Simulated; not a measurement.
# AlPO4 (P3_121):H_i (+1), local modes and isotope shifts

Aim: the vibrational modes that H_i brings to AlPO4 (P3_121) at charge +1. Model: a cell of 72 host atoms with 1 H put in, relaxed beforehand.

Main program and level: unnamed code; plane-wave PAW DFT, LDA; finite-displacement force constants among the atoms nearest to a defect, the others at rest.

## Step 1: Starting point

The cell holds 73 atoms: 12 Al, 12 P, 48 O and 1 H. Its edges and angles: a = 9.771 Å, b = 9.771 Å, c = 10.848 Å, α = 90.0°, β = 90.0°, γ = 120.0°. It derives from AlPO4 (space group P3_121). Nearest the centre at fractional (0.669, 0.568, 0.330): O67 at 0.97 Å, Al55 at 1.18 Å, H73 at 1.64 Å, O52 at 2.05 Å, O65 at 2.14 Å, P60 at 2.45 Å, O44 at 2.65 Å, O61 at 2.90 Å. The cell carries charge +1.

The cell's shortest repeat is 9.8 Å.

## Step 2: Vibrational modes, charge +1

Forces under small displacements give the force constants. A mode that lives on the defect needs only the atoms around it, at up to six displacements each.

The 14 atoms nearest to the defect's light atom are displaced in turn, the others stay at rest.

The choice cuts a shell of neighbours at 3.37 Å, so modes on the outermost atoms depend on the cut, which can also split degenerate modes.

The input, phon.qp1.n14/input.yaml:

```yaml
crystal:
  lattice:
    - [9.7710133, 6.0e-08, 0.0]
    - [-4.8855067, 8.46194571, 0.0]
    - [0.0, 0.0, 10.84763661]
  atoms:
    - { symbol: Al, position: [0.23625148008, 0.00124503214, 0.32907480473] }
    - { symbol: Al, position: [0.01360068043, 0.2411705042, 0.66415667441] }
[... 3 atom lines left out ...]
    - { symbol: P, position: [0.29819917406, 0.28278274838, 0.49560900209] }
[... 1 atom line left out ...]
    - { symbol: O, position: [0.35266273, 0.44815211952, 0.4333888284] }
[... 1 atom line left out ...]
    - { symbol: O, position: [0.44942025369, 0.30040247868, 0.54962211099] }
    - { symbol: O, position: [0.36751830512, 0.06340572519, 0.20635975654] }
[... 1 atom line left out ...]
    - { symbol: O, position: [0.22796875694, 0.15861687659, 0.39516753726] }
[... 1 atom line left out ...]
    - { symbol: O, position: [0.44114315113, 0.28342898294, 0.05357654144] }
[... 3 atom lines left out ...]
    - { symbol: Al, position: [0.24304915506, 0.50045973012, 0.32789605178] }
    - { symbol: Al, position: [-0.00500319601, 0.72184676204, 0.66158385795] }
[... 2 atom lines left out ...]
    - { symbol: P, position: [-0.00269529223, 0.73964903952, 0.17035594414] }
[... 1 atom line left out ...]
    - { symbol: O, position: [0.12980408634, 0.71079486617, 0.1284315807] }
[... 2 atom lines left out ...]
    - { symbol: O, position: [0.43008296516, 0.7970553336, 0.54813656891] }
    - { symbol: O, position: [0.36549944777, 0.57647206517, 0.20174781335] }
[... 4 atom lines left out ...]
    - { symbol: O, position: [0.05332435126, 0.86294546694, 0.27295153567] }
[... 2 atom lines left out ...]
    - { symbol: Al, position: [0.72796439094, -0.00589519224, 0.32849613754] }
[... 3 atom lines left out ...]
    - { symbol: P, position: [0.49895137152, 0.22178439936, 0.15848672494] }
    - { symbol: P, position: [0.77403828602, 0.26507868785, 0.50237267047] }
    - { symbol: O, position: [0.63550858887, 0.20118226893, 0.11433503623] }
    - { symbol: O, position: [0.79036284669, 0.41907555031, 0.45268926089] }
[... 2 atom lines left out ...]
    - { symbol: O, position: [0.86881876047, 0.06824276555, 0.21319184413] }
[... 1 atom line left out ...]
    - { symbol: O, position: [0.71165160024, 0.14291025158, 0.39893907388] }
[... 2 atom lines left out ...]
    - { symbol: O, position: [0.55252233946, 0.34020626406, 0.2659933264] }
    - { symbol: O, position: [0.79955999495, 0.45163932134, 0.94778080212] }
[... 1 atom line left out ...]
    - { symbol: Al, position: [0.72342380987, 0.4835097625, 0.3324324736] }
[... 1 atom line left out ...]
    - { symbol: Al, position: [0.77177768082, 0.77509613705, -0.00523865609] }
[... 1 atom line left out ...]
    - { symbol: P, position: [0.49709085209, 0.73755281405, 0.15767462002] }
    - { symbol: P, position: [0.75029076645, 0.7506799186, 0.50441553704] }
    - { symbol: O, position: [0.63262683097, 0.71682422907, 0.11147370738] }
    - { symbol: O, position: [0.78182120435, 0.89913563994, 0.43926894947] }
[... 1 atom line left out ...]
    - { symbol: O, position: [0.90233079091, 0.75303182716, 0.53289231087] }
    - { symbol: O, position: [0.8621008348, 0.58596146757, 0.22254082893] }
[... 1 atom line left out ...]
    - { symbol: O, position: [0.65169366751, 0.60364521103, 0.40913769713] }
[... 1 atom line left out ...]
    - { symbol: O, position: [0.94174499667, 0.79561672082, 0.06048805928] }
    - { symbol: O, position: [0.55069906485, 0.85031177204, 0.26805461766] }
[... 1 atom line left out ...]
    - { symbol: O, position: [0.64325180962, 0.70688686859, 0.61476318549] }
    - { symbol: H, position: [0.52438875804, 0.54074687279, 0.42145756399] }
  host:
    repeats: [2, 2, 1]
    atoms:
      - { symbol: Al, position: [0.46145726, 0.0, 0.33333333] }
      - { symbol: Al, position: [0.0, 0.46145726, 0.66666667] }
      # ... 16 more atoms of the perfect host
total_charge: 1
basis:
  ecutwfc: 420
  xc_grid: 2
hamiltonian:
  xc: lda
kpoints:
  mp_grid: { grid: [1, 1, 1] }
scf:
  occupations: { method: fermi_dirac, width: 0.01 }
  max_iter: 60
output: {}
checkpoint:
  read: "../qp1.relax_smeared.run"
  write: "../phon.qp1.n14.run"
  compress: false
  write_wavefunctions: false
  write_every: 100000
phonons:
  supercell: [1, 1, 1]
  displaced_sites: [5, 7, 9, 18, 27, 28, 51, 54, 59, 61, 66, 69, 71, 72]
```

Started as:

```sh
$ dft run input.yaml --threads 4 --pin off --max-ram 7536MiB --backend cpu --events-out ev --progress --plain --runs-dir out
```

Numbers of over 12 decimals in the logs are rounded to 6 here.

The log of the run:

```text
[... repeated set-up lines and file paths are left out, and long positions are rounded to six places ...]
Engine: dft, aarch64-unknown-linux-gnu
Pseudopotentials: kind: paw
Pseudopotential: Al, paw, valence charge 3, recommended cutoff 420 eV (normal), Al.paw
Pseudopotential: P, paw, valence charge 5, recommended cutoff 420 eV (normal), P.paw
Pseudopotential: O, paw, valence charge 6, recommended cutoff 420 eV (normal), O.paw
Pseudopotential: H, paw, valence charge 1, recommended cutoff 420 eV (normal), H.paw
Functional definition: SPW92
  exchange = slater_x
  correlation = pw_c
Crystal: 73 atoms, lattice volume = 896.902 Å³
Basis set: ecut = 420 eV, 17605 PW (Γ), exchange–correlation on 144×144×150 points (8 copies of the dense FFT grid, shifted against one another)
Bands: 265, of which v1, the nominal top of the filled ones, is band 192 counted from 1 (191 counted from 0)
Symmetry: 1 space group operations
k-points: 1
Non-local potential: Al, projectors of the file, l = 0: 2, l = 1: 2, l = 2: 1
Non-local potential: P, projectors of the file, l = 0: 2, l = 1: 2, l = 2: 2
Non-local potential: O, projectors of the file, l = 0: 2, l = 1: 2, l = 2: 1
Non-local potential: H, projectors of the file, l = 0: 2, l = 1: 1
PAW form: soft (Blöchl's): semilocal exchange-correlation on the pseudo side does not see the compensation charge
PAW frozen core: Al, regenerated for the run's functional, and the local potential with it (the file was generated under x = pbe(κ = 0.804, μ = 0.219515), c = pbe(β = 0.066725))
PAW frozen core: P, regenerated for the run's functional, and the local potential with it (the file was generated under x = pbe(κ = 0.804, μ = 0.219515), c = pbe(β = 0.066725))
PAW frozen core: O, regenerated for the run's functional, and the local potential with it (the file was generated under x = pbe(κ = 0.804, μ = 0.219515), c = pbe(β = 0.066725))
PAW one-centre angular grid: Al, 110 points (default); XC on 64 Gauss nodes
PAW one-centre angular grid: P, 110 points (default); XC on 64 Gauss nodes
PAW one-centre angular grid: O, 110 points (default); XC on 64 Gauss nodes
PAW one-centre angular grid: H, 110 points (default); XC on 64 Gauss nodes
Initial density: read from a saved state, or passed on in memory by an earlier SCF of this step, an earlier step, the calling program or the single point that the run made first
Initial wavefunctions: those read from a saved state, or passed on in memory by an earlier step or the calling program
Functional: x = slater, c = lda
iter 1 solved again at ethr=1.51e-11 eV; its pass at ethr=3.10e-3 eV (dr2=5.81e-8 eV) is discarded
SCF iter   1: F=—  HF=-41611.785556 eV  |F-HF|=—  |Δ(HF+E_count)|=         —  Δρ=1.92e-6  dr2=5.81e-8  ethr=1.51e-11  ⟨swp⟩=2.0  Hψ=737  notcnv=0
preconditioner: auto → Resta (q_TF=auto, 2.369 Å⁻¹)  ε∞=3.1  [insulator: Δε(μ)=5.609 eV  Ē_g=16.766 eV  σ=0.010 eV  W_gap=1.00  n_scr=212 (ndim 8)  ℏωp=24.3 eV  f_vac=0.094  D(μ)=0.00/eV (n_scr^D=0)  ε∞_Penn≈3.1]
SCF iter   2: F=—  HF=-41611.785556 eV  |F-HF|=—  |Δ(HF+E_count)|=   3.55e-9  Δρ=1.20e-6  dr2=2.67e-8  ethr=1.51e-11  ⟨swp⟩=1.0  Hψ=265  notcnv=0
SCF iter   3: F=—  HF=-41611.785556 eV  |F-HF|=—  |Δ(HF+E_count)|=   1.85e-9  Δρ=7.55e-7  dr2=3.82e-9  ethr=6.96e-12  ⟨swp⟩=2.0  Hψ=407  notcnv=0
SCF iter   4: F=—  HF=-41611.785556 eV  |F-HF|=—  |Δ(HF+E_count)|=  9.75e-10  Δρ=1.31e-7  dr2=8.84e-11  ethr=1.00e-12  ⟨swp⟩=2.0  Hψ=457  notcnv=0
SCF iter   5: F=-41611.785556 eV  HF=-41611.785556 eV  |F-HF|=1.46e-11  |Δ(HF+E_count)|=  2.91e-11  Δρ=5.87e-8  dr2=2.21e-11  ethr=1.00e-12  ⟨swp⟩=6.0  Hψ=1029  notcnv=0
SCF 1 converged in 5 iterations: F = -41611.785556 eV  dr2 = 2.21e-11
[...]
SCF 2 converged in 9 iterations: F = -41611.785476 eV  dr2 = 1.97e-12
[...]
SCF 3 converged in 4 iterations: F = -41611.785474 eV  dr2 = 1.11e-12
[...]
eigensolver tolerance schedule calibrated: the retry pair's looser diagonalisation under-reported the residual by θ = 0.62 (0.10/decade); [...]
[...]
eigensolver tolerance schedule calibrated: the retry pair's looser diagonalisation under-reported the residual by θ = 0.61 (0.10/decade); [...]
[...]
SCF 81 converged in 5 iterations: F = -41611.785508 eV  dr2 = 6.51e-13
[...]
SCF 82 converged in 9 iterations: F = -41611.785438 eV  dr2 = 3.04e-12
[...]
SCF 83 converged in 4 iterations: F = -41611.785424 eV  dr2 = 4.91e-12
[...]
eigensolver tolerance schedule calibrated: the retry pair's looser diagonalisation under-reported the residual by θ = 0.61 (0.11/decade); [...]
[...]
SCF 84 converged in 9 iterations: F = -41611.785486 eV  dr2 = 2.06e-12
[...]
SCF 85 converged in 4 iterations: F = -41611.785478 eV  dr2 = 4.38e-12
SCF converged after 5 iterations
Free energy (F): -41611.785556 eV
Harris-Foulkes:  -41611.785556 eV  (|F-HF|=1.46e-11)
Internal energy: -41611.785556 eV  (E = F + TS)
E sigma→0 (E₀):  -41611.785556 eV
Fermi energy:    5.152873 eV
--- Per-component energies (eV) ---
  E_band       = -1797.672208
  E_kinetic    = 9776.845121
  E_local      = -24251.560938  (includes V_loc(G=0)·N_el)
  E_nonlocal   = 2918.866627
  E_hartree    = 8666.081577
  E_xc         = -4718.382799
  E_vxc        = -5599.631486  (∫ρ·V_xc dr)
  E_paw        = -18915.329157  (= ΣΔE_a)
  E_vpaw       = -1974.478109  (= ΣTr[D̂ρ^β])
  E_aug_tail   = 0.123179  (compensation charges beyond the density's cutoff)
  E_ewald      = -15095.158214
  E_core_change = 6.729048  (= ΣΔE_core)
  E_smearing   = -0.000000  (= −TS)
  E_closure    = -0.000000  (closes the sum)
  E_deformation_potential = 11.928513  (in the stress; not in F)
  Σ components = -41611.785556   (vs F -41611.785556, Δ=0.00e0)
--- Forces (eV/Å), atoms counted from 1 ---
  atom   1  Al    -0.00053008     0.00053496     0.00103839
  atom   2  Al     0.00504380    -0.00088867    -0.00054366
  [... 5 atoms left out ...]
  atom   8  O      0.00342243     0.00113703     0.00148013
  [... 35 atoms left out ...]
  atom  44  O     -0.00232779     0.00301803    -0.00220400
  [... 7 atoms left out ...]
  atom  52  O     -0.00094145    -0.00026366     0.00073918
  [... 2 atoms left out ...]
  atom  55  Al     0.00790207    -0.00426101    -0.00350274
  [... 4 atoms left out ...]
  atom  60  P      0.00154476     0.00495165     0.00192073
  atom  61  O     -0.00095402    -0.00166720     0.00209431
  [... 2 atoms left out ...]
  atom  64  O     -0.00251365     0.00057663    -0.00221401
  atom  65  O     -0.00069551    -0.00098902     0.00118057
  [... 1 atom left out ...]
  atom  67  O     -0.00487898    -0.00383686     0.00580832
  [... 5 atoms left out ...]
  atom  73  H     -0.00253950    -0.00118773    -0.00277423
  max |Σ_I F_I| component: 4.88e-7 eV/Å
--- Band table (eV) ---
  k-point 0: bands = ["-18.6723", "-18.0427", "-17.7588", "-17.6486", [... 257 left out ...] "13.7564", "13.7872", "13.8256", "13.8400"]
--- Phonons: 84 displaced members + reference (amplitude 0.0025 Å, Σ member SCF iterations 553) ---
  symmetry images taken by strict's conditions (phonons.symmetry_images: auto; settled by no image being taken that strict refuses)
  force constants formed among 14 of 73 sites (P 5, O 7, O 9, Al 18, O 27, O 28, O 51, Al 54, P 59, O 61, O 66, O 69, O 71, H 72); the other 59 at rest. The modes move the named sites alone.
  the frequencies, the zero-point energy and the sums are of the block with the acoustic sum rule laid on its rows. Row sums over every site: 2.7e-4 eV/Å² at the most
  transpose residual: 4.8e-4 eV/Å²
  largest component of a force at the reference: 7.9e-3 eV/Å on a named site, 5.4e-3 eV/Å on a site at rest
  frequencies among the named sites at Γ of the cell (cm⁻¹): 168.67 185.36 198.40 233.66 271.32 300.86 303.99 308.72 317.62 318.44 331.40 350.17 370.00 382.93 393.45 405.60 438.47 455.89 462.26 472.11 535.00 565.93 573.55 578.85 581.69 602.79 621.57 701.22 [...]
  unstable modes among the named sites: 0
  frequencies as built, with no sum rule (cm⁻¹): 168.67 185.37 198.40 233.67 271.32 300.86 303.99 308.72 317.62 318.44 331.40 350.17 370.00 382.93 393.45 405.60 438.47 455.89 462.26 472.12 535.00 565.93 573.55 578.85 581.69 602.79 621.57 701.22 743.44 797.39 [...]
  zero-point energy: 1.654940 eV/cell   skipped modes (ω ≤ 0): 0
  not written: the harmonic force-constant file, the file of eigenvectors (these modes' are written with the force constants), the density of states and the dispersion, which are of every site
```

It took 12 min on 4 threads of Arm Neoverse N1, shared host; peak memory 1.1 GiB.

Frequencies (cm⁻¹): 169, 185, 198, 234, 271, 301, 304, 309, 318, 318, 331, 350, 370, 383, 393, 406, 438, 456, 462, 472, 535, 566, 574, 579, 582, 603, 622, 701, 743, 797, 839, 924, 968, 991, 1020, 1040, 1088, 1144, 1160, 1223, 1349, 1980.

The highest modes, neighbours within 0.3 cm⁻¹ together, with the atoms that hold the largest share of the mass-weighted motion:

```tsv
mode (cm⁻¹)	modes	mostly on	share
1980	1	H73	0.89
1349	1	H73	0.91
1223	1	2 O atoms	0.62
1160	1	3 O atoms	0.74
1144	1	O10	0.61
1088	1	H73	0.75
1040	1	2 O atoms	0.92
1020	1	O52	0.88
991	1	O28	0.96
968	1	2 O atoms	0.92
924	1	O8	0.50
839	1	O67	0.51
```

Displacements in the mode at 1980 cm⁻¹, the longest set to 1:

```tsv
atom	x	y	z
H73	0.89	0.43	-0.15
O67	-0.06	-0.03	0.01
O8	0.01	0.02	0.00
```

The same force constants with one atom's mass changed (harmonic; one of equivalent atoms and modes; a selection: the three modes with most weight on each atom were tried, and rows pass where the shift fits the atom's share). 0.113 u is the muon, whose zero-point motion makes the harmonic value poor.

```tsv
atom	mass (u)	new mass (u)	mode (cm⁻¹)	with the new mass (cm⁻¹)	old over new
H73	1.008	0.113	1980	5639	0.351
H73	1.008	2.014	1980	1479	1.339
H73	1.008	2.014	1348	1004	1.343
H73	1.008	3.016	1980	1283	1.543
O8	15.999	17.999	924	897	1.030
O67	15.999	17.999	839	817	1.028
O67	15.999	17.999	743	730	1.018
O8	15.999	17.999	438	426	1.028
O67	15.999	17.999	198	195	1.017
```

## Step 3: Fewer atoms displaced

How many atoms must move for the mode to settle, and what does each cost?

The input phon.qp1.n1/input.yaml has the atoms of phon.qp1.n14/input.yaml; these sections differ:

```yaml
checkpoint:
  read: "../qp1.relax_smeared.run"
  write: "../phon.qp1.n1.run"
  compress: false
  write_wavefunctions: false
  write_every: 100000
phonons:
  supercell: [1, 1, 1]
  displaced_sites: [72]
```

The log of the run:

```text
[...]
Crystal: 73 atoms, lattice volume = 896.902 Å³
Basis set: ecut = 420 eV, 17605 PW (Γ), exchange–correlation on 144×144×150 points (8 copies of the dense FFT grid, shifted against one another)
Bands: 265, of which v1, the nominal top of the filled ones, is band 192 counted from 1 (191 counted from 0)
[... 1 set-up line as in the run before ...]
k-points: 1
[...]
--- Band table (eV) ---
[...]
force constants formed among 1 of 73 sites (H 72); the other 72 at rest. The modes move the named sites alone.
[...]
transpose residual: 1.9e-4 eV/Å²
[...]
frequencies among the named sites at Γ of the cell (cm⁻¹): 1047.34 1308.79 1880.58
  unstable modes among the named sites: 0
  frequencies as built, with no sum rule (cm⁻¹): 1047.33 1308.78 1880.59
  zero-point energy: 0.262643 eV/cell   skipped modes (ω ≤ 0): 0
[...]
[key lines of the parts left out:]
SCF converged after 5 iterations
Free energy (F): -41611.785556 eV
Fermi energy:    5.152873 eV
```

It took 60 s on 4 threads; peak memory 1 GiB; 3.8 min of CPU time.

The three highest modes against the number of displaced atoms:

```tsv
atoms	modes (cm⁻¹)	time
1	1881, 1309, 1047	60 s
2	1952, 1338, 1058	1.8 min
4	1966, 1345, 1083	3.5 min
8	1977, 1347, 1186	6.8 min
14	1980, 1349, 1223	12 min
```

## Step 4: Results

- atoms displaced: 14
- highest modes: 1980, 1349, 1223, 1160 cm⁻¹
- highest mode lies on: H73, share 0.89

**Reading.** The highest mode among the displaced atoms lies at 1980 cm⁻¹, with a share of 0.89 on H73. More than 3 % above the host's highest zone-centre mode (1238 cm⁻¹, from a linear-response run of the host's unit cell, which may be at another functional or a lower cutoff, so it is good to some per cent) lie 1980 cm⁻¹ (H73), 1349 cm⁻¹ (H73). A mode above the host's spectrum can't spread into the crystal, and holding atoms can only lower the highest mode, so that one is local unless the host has higher modes off the zone centre. In the relaxed cell the nearest neighbours of H73 are O67 at 1.09 Å, O8 at 1.46 Å and P60 at 2.32 Å. Deuterium moves the 1980 cm⁻¹ mode to 1479 cm⁻¹, a ratio of 1.339 against √2 = 1.414 for a hydrogen on a fixed wall. These values are harmonic: anharmonicity lowers a free stretch of hydrogen by some per cent, and for hydrogen in a short hydrogen bond or a bridge it is much larger. The highest mode is within 1 % of its last value from 4 atoms on, at 3.5 min against 12 min. Limits: harmonic modes at zero temperature, the far atoms held, one cell of 73 atoms sampled at the zone centre, and LDA's own bond lengths, which move frequencies by a few per cent.

[Logs are printed without paths, hosts, clocks, repeated set-up lines and the standing remarks that a program may print on its own settings, such as how far it seeks lower states.]

[Hosts, paths, dates, database ids (printed as entryN), source tags and the programs' standing remarks are cut or masked in the printed files.]

[For some hosts the program warned that the k-mesh of the response run may be too coarse for force constants and the static dielectric constant; such warnings are not shown here.]
